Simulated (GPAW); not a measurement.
Two runs on H6PbCNCl3 (Pm).

```cif
data_structure
_symmetry_space_group_name_H-M 'P 1'
_symmetry_Int_Tables_number 1
_cell_length_a 5.7528
_cell_length_b 5.7647
_cell_length_c 5.8552
_cell_angle_alpha 90.000
_cell_angle_beta 90.025
_cell_angle_gamma 90.000
_cell_volume 194.18
loop_
_atom_site_label
_atom_site_type_symbol
_atom_site_fract_x
_atom_site_fract_y
_atom_site_fract_z
_atom_site_occupancy
H1 H 0.87948 0.50000 0.79042 1
H2 H 0.81325 0.34407 0.04739 1
H3 H 0.81325 0.65593 0.04739 1
H4 H 0.22966 0.35432 0.97854 1
H5 H 0.22966 0.64568 0.97854 1
H6 H 0.17096 0.50000 0.21641 1
Pb7 Pb 0.47399 0.00000 0.48387 1
C8 C 0.89427 0.50000 0.97685 1
N9 N 0.14493 0.50000 0.04073 1
Cl10 Cl 0.42789 0.00000 0.97556 1
Cl11 Cl 0.42919 0.50000 0.52004 1
Cl12 Cl 0.97183 0.00000 0.43966 1
```

The cell and positions are those that the Materials Project relaxed with its own functionals (PBE, PBE+U or r2SCAN), kept fixed. Spin-orbit coupling is left out unless a run names it.

The first (GPAW, G0W0 on LDA, PAW, 2×2×2 mesh, 231 bands, screening to 65 eV, Godby-Needs plasmon pole) moved the gap on the mesh from 2.33 eV to 3.78 eV.

Question: What gap does the second give (GPAW, G0W0 with rALDA vertex on LDA, PAW, 2×2×2 mesh, 107 bands, screening to 39 eV, Godby-Needs plasmon pole)?

3.85 eV, that is +0.08 eV from the first. 

These stock PAW sets were not made for GW.

In the G0W0 with rALDA vertex run levels were corrected at 2 k points alone, so a gap called «on the mesh» is the least over those, and an edge elsewhere would be missed.

Wall times in the study that this comes from, which may hold more runs than are used here (GPAW, LDA, H6PbCNCl3, 12 atoms, k-mesh 2×2×2, cutoff 600 eV), all on 8 MPI ranks of AMD EPYC 7R43 (Zen 3), shared host:

| run | bands | screening cutoff | frequencies | wall time |
| --- | --- | --- | --- | --- |
| states at fixed density | 241 | – | – | 1.9 min |
| GW | 231 | 65 eV | plasmon pole | 20 min |
| GW | 107 | 39 eV | plasmon pole | 5.5 min |

Each time is that of one step. Some steps read the files of earlier runs, which need not all be listed here.

[Paths, hosts, dates, memory and timing lines, banners, echoed tables and standing remarks are left out of the program output.]

[Logs are printed without paths, hosts, clocks, repeated set-up lines and the standing remarks that a program may print on its own settings, such as how far it seeks lower states.]

[Runs of the session that timed out or met a known fault of the program may be left out.]

[Hosts, paths, dates, database ids (printed as entryN), source tags and the programs' standing remarks are cut or masked in the printed files.]
